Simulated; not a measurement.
# SrAl2S4 (Cccm):H_i (+1), local modes and isotope shifts

Aim: the vibrational modes that H_i brings to SrAl2S4 (Cccm) at charge +1. Model: a cell of 126 host atoms with 1 H put in, relaxed beforehand.

Method: plane-wave PAW DFT, PBEsol; finite-displacement force constants among the atoms nearest to a defect, the others at rest.

### 1. Starting point

The cell holds 127 atoms: 18 Sr, 36 Al, 72 S and 1 H. Cell: a = 17.905 Å, b = 17.905 Å, c = 10.415 Å, α = 90.0°, β = 90.0°, γ = 120.6°. It derives from SrAl2S4 (space group Cccm). Nearest the centre at fractional (0.475, 0.477, 1.000): H127 at 1.41 Å, S63 at 1.43 Å, S64 at 1.97 Å, Al60 at 2.70 Å, Sr57 at 2.76 Å, Sr58 at 2.81 Å, Al59 at 2.89 Å, S70 at 3.08 Å. The cell carries charge +1.

The cell's shortest repeat is 10.4 Å.

### 2. Vibrational modes, charge +1

Forces under small displacements give the force constants. A mode that lives on the defect needs only the atoms around it, at up to six displacements each.

The 5 atoms nearest to the defect's light atom are displaced in turn, the others stay at rest.

The input, phon.qp1/input.yaml:

```yaml
crystal:
  lattice:
    - [8.87562845, -15.55022564, 0.0]
    - [8.87562845, 15.55022564, 0.0]
    - [0.0, 0.0, 10.41477452]
  atoms:
    - { symbol: Sr, position: [0.1647952435, 0.16531056965, 0.25201095613] }
    - { symbol: Sr, position: [0.1644437739, 0.16588756817, 0.75031616025] }
[... 5 atom lines left out ...]
    - { symbol: S, position: [0.21571083116, 0.27165997073, 0.00369699244] }
[... 8 atom lines left out ...]
    - { symbol: Al, position: [0.25270496961, 0.41194669123, 0.00693839939] }
[... 3 atom lines left out ...]
    - { symbol: S, position: [0.11784660364, 0.39476123247, 0.00127694963] }
[... 3 atom lines left out ...]
    - { symbol: S, position: [0.16805744341, 0.33446415494, 0.33597275403] }
[... 1 atom line left out ...]
    - { symbol: S, position: [0.16759941973, 0.33399743055, 0.66570881334] }
[... 18 atom lines left out ...]
    - { symbol: Al, position: [0.4098592068, 0.24360426796, 0.00293367946] }
[... 3 atom lines left out ...]
    - { symbol: S, position: [0.5489838825, 0.27296365172, 0.0009284891] }
[... 3 atom lines left out ...]
    - { symbol: S, position: [0.3319216778, 0.16149075387, 0.16754180716] }
[... 1 atom line left out ...]
    - { symbol: S, position: [0.33237984125, 0.16604487709, 0.83530301346] }
    - { symbol: Sr, position: [0.50432072058, 0.50872429982, 0.25944720652] }
    - { symbol: Sr, position: [0.51248192892, 0.51480797714, 0.73744505671] }
    - { symbol: Al, position: [0.59596672183, 0.41451263375, -0.00326624351] }
    - { symbol: Al, position: [0.4133682034, 0.58611725664, 0.00147225735] }
    - { symbol: Al, position: [0.58782446729, 0.41361740095, 0.49954689802] }
    - { symbol: Al, position: [0.41272854101, 0.59015737948, 0.50047032639] }
    - { symbol: S, position: [0.44784719681, 0.38769507897, 0.02619652191] }
    - { symbol: S, position: [0.5498679759, 0.60405781961, 0.00110409254] }
    - { symbol: S, position: [0.61016726592, 0.55250225104, 0.49687660359] }
    - { symbol: S, position: [0.39640621987, 0.45427330144, 0.50159151379] }
    - { symbol: S, position: [0.49972512451, 0.33528777235, 0.33501794798] }
    - { symbol: S, position: [0.33412810858, 0.50135181137, 0.167799046] }
    - { symbol: S, position: [0.49987388643, 0.33723028472, 0.6659520554] }
    - { symbol: S, position: [0.33859167966, 0.49146876237, 0.84018461834] }
[... 2 atom lines left out ...]
    - { symbol: Al, position: [0.58814678383, 0.74602378733, -0.00016872988] }
[... 3 atom lines left out ...]
    - { symbol: S, position: [0.45116098787, 0.72633469599, -0.00156949778] }
[... 3 atom lines left out ...]
    - { symbol: S, position: [0.50001343279, 0.66916862537, 0.33588785729] }
[... 1 atom line left out ...]
    - { symbol: S, position: [0.50032470792, 0.66963364132, 0.66471437336] }
[... 18 atom lines left out ...]
    - { symbol: Al, position: [0.74721383845, 0.58946537156, 0.00027175152] }
[... 7 atom lines left out ...]
    - { symbol: S, position: [0.66619544186, 0.50044685219, 0.16352136727] }
[... 1 atom line left out ...]
    - { symbol: S, position: [0.66715747494, 0.50229325525, 0.83329810779] }
[... 6 atom lines left out ...]
    - { symbol: S, position: [0.78478220986, 0.72912649847, -4.126143e-05] }
[... 4 atom lines left out ...]
    - { symbol: S, position: [0.66651801673, 0.83286592937, 0.16475620248] }
[... 1 atom line left out ...]
    - { symbol: S, position: [0.66695699057, 0.8328322503, 0.83517511878] }
    - { symbol: H, position: [0.40581403177, 0.40786054855, -0.06711807629] }
  host:
    repeats: [3, 3, 1]
    atoms:
      - { symbol: Sr, position: [0.5, 0.5, 0.25] }
      - { symbol: Sr, position: [0.5, 0.5, 0.75] }
      # ... 12 more atoms of the perfect host
total_charge: 1
basis:
  ecutwfc: 420
  xc_grid: 2
hamiltonian:
  xc: pbesol
kpoints:
  mp_grid: { grid: [1, 1, 1] }
scf:
  occupations: { method: fermi_dirac, width: 0.01 }
  max_iter: 100
output: {}
checkpoint:
  read: "../qp1.relax_smeared.run"
  write: "../phon.qp1.run"
  compress: false
  write_wavefunctions: false
  write_every: 100000
phonons:
  supercell: [1, 1, 1]
  displaced_sites: [16, 57, 62, 69, 126]
```

On the command line:

```console
dft run input.yaml --threads 4 --pin off --max-ram 7536MiB --backend cpu --events-out ev --progress --plain --runs-dir out
```

Numbers of over 12 decimals in the logs are rounded to 6 here.

The program printed:

```text
[... repeated set-up lines and file paths are left out, and long positions are rounded to six places ...]
Engine: dft, x86_64-unknown-linux-gnu
Pseudopotentials: kind: paw
Pseudopotential: Sr, paw, valence charge 10, recommended cutoff 420 eV (normal), Sr.paw
Pseudopotential: Al, paw, valence charge 3, recommended cutoff 420 eV (normal), Al.paw
Pseudopotential: S, paw, valence charge 6, recommended cutoff 420 eV (normal), S.paw
Pseudopotential: H, paw, valence charge 1, recommended cutoff 420 eV (normal), H.paw
Functional definition: PBEsol
  exchange = pbesol_x
  correlation = pbesol_c
Crystal: 127 atoms, lattice volume = 2874.853 Å³
Basis set: ecut = 420 eV, 56257 PW (Γ), exchange–correlation on 240×240×144 points (8 copies of the dense FFT grid, shifted against one another)
Bands: 487, of which v1, the nominal top of the filled ones, is band 360 counted from 1 (359 counted from 0)
Symmetry: 1 space group operations
k-points: 1
Non-local potential: Sr, projectors of the file, l = 0: 3, l = 1: 2, l = 2: 2
Non-local potential: Al, projectors of the file, l = 0: 2, l = 1: 2, l = 2: 1
Non-local potential: S, projectors of the file, l = 0: 2, l = 1: 2, l = 2: 2
Non-local potential: H, projectors of the file, l = 0: 2, l = 1: 1
PAW form: soft (Blöchl's): semilocal exchange-correlation on the pseudo side does not see the compensation charge
PAW frozen core: Sr, regenerated for the run's functional, and the local potential with it (the file was generated under x = pbe(κ = 0.804, μ = 0.219515), c = pbe(β = 0.066725))
PAW frozen core: Al, regenerated for the run's functional, and the local potential with it (the file was generated under x = pbe(κ = 0.804, μ = 0.219515), c = pbe(β = 0.066725))
PAW frozen core: S, regenerated for the run's functional, and the local potential with it (the file was generated under x = pbe(κ = 0.804, μ = 0.219515), c = pbe(β = 0.066725))
PAW one-centre angular grid: Sr, 110 points (default); XC on 64 Gauss nodes
PAW one-centre angular grid: Al, 110 points (default); XC on 64 Gauss nodes
PAW one-centre angular grid: S, 110 points (default); XC on 64 Gauss nodes
PAW one-centre angular grid: H, 110 points (default); XC on 64 Gauss nodes
Initial density: read from a saved state, or passed on in memory by an earlier SCF of this step, an earlier step, the calling program or the single point that the run made first
Stability of the state it starts from, as read at its close in the unpolarized treatment: not read negative (Ritz values of 1 − χ₀K, real part plus size of imaginary part, from 1.1 to 1.4, by its mixing steps under no symmetry)
Initial wavefunctions: those read from a saved state, or passed on in memory by an earlier step or the calling program
Functional: x = pbesol(κ = 0.804, μ = 0.123457), c = pbesol(β = 0.046)
iter 1 solved again at ethr=2.92e-12 eV; its pass at ethr=3.10e-3 eV (dr2=2.10e-8 eV) is discarded
SCF iter   1: F=—  HF=-145661.116644 eV  |F-HF|=—  |Δ(HF+E_count)|=         —  Δρ=5.55e-7  dr2=2.10e-8  ethr=2.92e-12  ⟨swp⟩=4.0  Hψ=1360  notcnv=0
preconditioner: auto → Resta (q_TF=auto, 2.166 Å⁻¹)  ε∞=3.5  [insulator: Δε(μ)=3.434 eV  Ē_g=11.361 eV  σ=0.010 eV  W_gap=1.00  n_scr=498 (ndim 8)  ℏωp=18.1 eV  f_vac=0.036  D(μ)=0.00/eV (n_scr^D=0)  ε∞_Penn≈3.5]
SCF iter   2: F=—  HF=-145661.116644 eV  |F-HF|=—  |Δ(HF+E_count)|=   8.38e-9  Δρ=3.00e-7  dr2=5.41e-9  ethr=2.92e-12  ⟨swp⟩=2.0  Hψ=774  notcnv=0
SCF iter   3: F=—  HF=-145661.116644 eV  |F-HF|=—  |Δ(HF+E_count)|=   9.20e-9  Δρ=1.39e-7  dr2=1.41e-9  ethr=1.00e-12  ⟨swp⟩=2.0  Hψ=816  notcnv=0
SCF iter   4: F=-145661.116645 eV  HF=-145661.116645 eV  |F-HF|=0.00e0  |Δ(HF+E_count)|=   3.38e-9  Δρ=2.93e-8  dr2=4.57e-11  ethr=1.00e-12  ⟨swp⟩=4.0  Hψ=2040  notcnv=0
SCF 1 converged in 4 iterations: F = -145661.116645 eV  dr2 = 4.57e-11
[...]
SCF 2 converged in 8 iterations: F = -145661.116586 eV  dr2 = 2.16e-12
[...]
SCF 7 converged in 6 iterations: F = -145661.116622 eV  dr2 = 1.61e-12
[...]
SCF 8 converged in 7 iterations: F = -145661.116627 eV  dr2 = 4.74e-12
[...]
SCF 9 converged in 6 iterations: F = -145661.116607 eV  dr2 = 1.80e-12
[...]
SCF 10 converged in 8 iterations: F = -145661.116644 eV  dr2 = 1.27e-12
[...]
SCF 11 converged in 6 iterations: F = -145661.116628 eV  dr2 = 2.03e-12
[...]
SCF 12 converged in 8 iterations: F = -145661.116609 eV  dr2 = 1.79e-12
[...]
SCF 13 converged in 6 iterations: F = -145661.116602 eV  dr2 = 1.82e-12
[...]
SCF 14 converged in 8 iterations: F = -145661.116638 eV  dr2 = 9.05e-13
[...]
SCF 27 converged in 6 iterations: F = -145661.116628 eV  dr2 = 1.89e-12
[...]
SCF 28 converged in 8 iterations: F = -145661.116636 eV  dr2 = 1.86e-12
[...]
SCF 29 converged in 6 iterations: F = -145661.116624 eV  dr2 = 1.70e-12
[...]
SCF 30 converged in 8 iterations: F = -145661.116622 eV  dr2 = 1.23e-12
[...]
SCF 31 converged in 6 iterations: F = -145661.116634 eV  dr2 = 1.60e-12
SCF converged after 4 iterations
Free energy (F): -145661.116645 eV
Harris-Foulkes:  -145661.116645 eV  (|F-HF|=0.00e0)
Internal energy: -145661.116645 eV  (E = F + TS)
E sigma→0 (E₀):  -145661.116645 eV
Fermi energy:    6.179691 eV
--- Per-component energies (eV) ---
  E_band       = -2208.033668
  E_kinetic    = 13021.748367
  E_local      = -23133.503622  (includes V_loc(G=0)·N_el)
  E_nonlocal   = 6079.027443
  E_hartree    = 6690.740026
  E_xc         = -11480.192575
  E_vxc        = -10314.272877  (∫ρ·V_xc dr)
  E_paw        = -106036.749038  (= ΣΔE_a)
  E_vpaw       = -1242.511905  (= ΣTr[D̂ρ^β])
  E_aug_tail   = -0.001090  (compensation charges beyond the density's cutoff)
  E_ewald      = -30809.753764
  E_core_change = 7.567608  (= ΣΔE_core)
  E_smearing   = -0.000000  (= −TS)
  E_closure    = -0.000000  (closes the sum)
  E_deformation_potential = 12.298975  (in the stress; not in F)
  Σ components = -145661.116645   (vs F -145661.116645, Δ=0.00e0)
--- Forces (eV/Å), atoms counted from 1 ---
  atom   1  Sr     0.00001433     0.00162817     0.00085425
  atom   2  Sr     0.00038065     0.00002076     0.00030232
  [... 14 atoms left out ...]
  atom  17  Al    -0.00271845     0.00104933    -0.00390314
  [... 39 atoms left out ...]
  atom  57  Sr     0.00175072     0.00284932    -0.00087520
  atom  58  Sr     0.00317009     0.00242935    -0.00231075
  atom  59  Al     0.00253285    -0.00064659     0.00277152
  atom  60  Al    -0.00556534     0.00463120    -0.00346231
  [... 2 atoms left out ...]
  atom  63  S      0.00131218     0.00414116    -0.00387729
  atom  64  S      0.00112972     0.00046251    -0.00057577
  [... 3 atoms left out ...]
  atom  68  S      0.00152797    -0.00280331     0.00362431
  [... 1 atom left out ...]
  atom  70  S      0.00403859     0.00309056     0.00140316
  [... 56 atoms left out ...]
  atom 127  H     -0.00015827    -0.00270274     0.00712365
  max |Σ_I F_I| component: 3.98e-6 eV/Å
--- Band table (eV) ---
  k-point 0: bands = ["-29.2746", "-29.1331", "-29.0747", "-29.0643", [... 479 left out ...] "10.7640", "10.7987", "10.8060", "10.8224"]
--- Phonons: 30 displaced members + reference (amplitude 0.0025 Å, Σ member SCF iterations 209) ---
  symmetry images taken by strict's conditions (phonons.symmetry_images: auto; settled by no image being taken that strict refuses)
  force constants formed among 5 of 127 sites (Al 16, Sr 57, S 62, S 69, H 126); the other 122 at rest. The modes move the named sites alone.
  the frequencies, the zero-point energy and the sums are of the block with the acoustic sum rule laid on its rows. Row sums over every site: 3.1e-4 eV/Å² at the most
  transpose residual: 8.3e-5 eV/Å²
  largest component of a force at the reference: 7.1e-3 eV/Å on a named site, 8.2e-3 eV/Å on a site at rest
  frequencies among the named sites at Γ of the cell (cm⁻¹): 87.76 112.96 125.45 138.30 151.58 203.12 209.92 287.13 287.39 337.17 383.20 431.81 513.48 667.96 2261.67
  unstable modes among the named sites: 0
  frequencies as built, with no sum rule (cm⁻¹): 87.76 112.96 125.45 138.30 151.59 203.11 209.92 287.13 287.39 337.17 383.19 431.81 513.49 667.96 2261.67
  zero-point energy: 0.384284 eV/cell   skipped modes (ω ≤ 0): 0
  not written: the harmonic force-constant file, the file of eigenvectors (these modes' are written with the force constants), the density of states and the dispersion, which are of every site
```

Run time: 13 min. Hardware: 4 threads of Intel Xeon Platinum 8488C (Sapphire Rapids), shared host; peak memory 4.1 GiB; 50 min of CPU time.

Frequencies (cm⁻¹): 88, 113, 125, 138, 152, 203, 210, 287, 287, 337, 383, 432, 513, 668, 2262.

The highest modes, neighbours within 0.3 cm⁻¹ together, with the atoms that hold the largest share of the mass-weighted motion:

| mode (cm⁻¹) | modes | mostly on | share |
| --- | --- | --- | --- |
| 2262 | 1 | H127 | 0.97 |
| 668 | 1 | H127 | 0.98 |
| 513 | 1 | H127 | 0.94 |
| 432 | 1 | Al17 | 0.74 |
| 383 | 1 | Al17 | 0.75 |
| 337 | 1 | Al17 | 0.97 |
| 287 | 2 | 2 S atoms | 0.93 |
| 210 | 1 | S63 | 0.88 |
| 203 | 1 | S70 | 0.55 |
| 152 | 1 | S63 | 0.95 |
| 138 | 1 | S70 | 0.74 |

Displacements in the mode at 2262 cm⁻¹, the longest set to 1:

| atom | x | y | z |
| --- | --- | --- | --- |
| H127 | -0.14 | 0.66 | -0.74 |
| S63 | 0.00 | -0.02 | 0.02 |

The same force constants with one atom's mass changed (harmonic; one of equivalent atoms and modes; a selection: the three modes with most weight on each atom were tried, and rows pass where the shift fits the atom's share). 0.113 u is the muon, whose zero-point motion makes the harmonic value poor.

| atom | mass (u) | new mass (u) | mode (cm⁻¹) | with the new mass (cm⁻¹) | old over new |
| --- | --- | --- | --- | --- | --- |
| H127 | 1.008 | 0.113 | 2262 | 6644 | 0.340 |
| H127 | 1.008 | 0.113 | 668 | 1972 | 0.339 |
| H127 | 1.008 | 0.113 | 514 | 1505 | 0.341 |
| H127 | 1.008 | 2.014 | 2262 | 1626 | 1.391 |
| H127 | 1.008 | 2.014 | 668 | 479 | 1.394 |
| H127 | 1.008 | 2.014 | 514 | 372 | 1.381 |
| H127 | 1.008 | 3.016 | 2262 | 1350 | 1.675 |
| H127 | 1.008 | 3.016 | 668 | 399 | 1.674 |
| H127 | 1.008 | 3.016 | 514 | 316 | 1.624 |
| S63 | 32.060 | 33.968 | 210 | 206 | 1.021 |
| S70 | 32.060 | 33.968 | 203 | 200 | 1.017 |
| S63 | 32.060 | 33.968 | 152 | 148 | 1.028 |
| S70 | 32.060 | 33.968 | 138 | 136 | 1.021 |

### 3. Outcome

| Property | Result |
| --- | --- |
| atoms displaced | 5 |
| highest modes | 2262, 668, 513, 432 cm⁻¹ |
| highest mode lies on | H127, share 0.97 |

**Reading.** The highest mode among the displaced atoms lies at 2262 cm⁻¹, with a share of 0.97 on H127. More than 3 % above the host's highest zone-centre mode (512 cm⁻¹, from a linear-response run of the host's unit cell, which may be at another functional or a lower cutoff, so it is good to some per cent) lie 2262 cm⁻¹ (H127), 668 cm⁻¹ (H127). A mode above the host's spectrum can't spread into the crystal, and holding atoms can only lower the highest mode, so that one is local unless the host has higher modes off the zone centre. In the relaxed cell the nearest neighbours of H127 are S63 at 1.38 Å, S70 at 2.54 Å and Sr58 at 2.78 Å. Deuterium moves the 2262 cm⁻¹ mode to 1626 cm⁻¹, a ratio of 1.391 against √2 = 1.414 for a hydrogen on a fixed wall. These values are harmonic: anharmonicity lowers a free stretch of hydrogen by some per cent, and for hydrogen in a short hydrogen bond or a bridge it is much larger. Limits: harmonic modes at zero temperature, the far atoms held, one cell of 127 atoms sampled at the zone centre, and PBEsol's own bond lengths, which move frequencies by a few per cent.

[Logs are printed without paths, hosts, clocks, repeated set-up lines and the standing remarks that a program may print on its own settings, such as how far it seeks lower states.]

[Hosts, paths, dates, database ids (printed as entryN), source tags and the programs' standing remarks are cut or masked in the printed files.]

[For some hosts the program warned that the k-mesh of the response run may be too coarse for force constants and the static dielectric constant; such warnings are not shown here.]
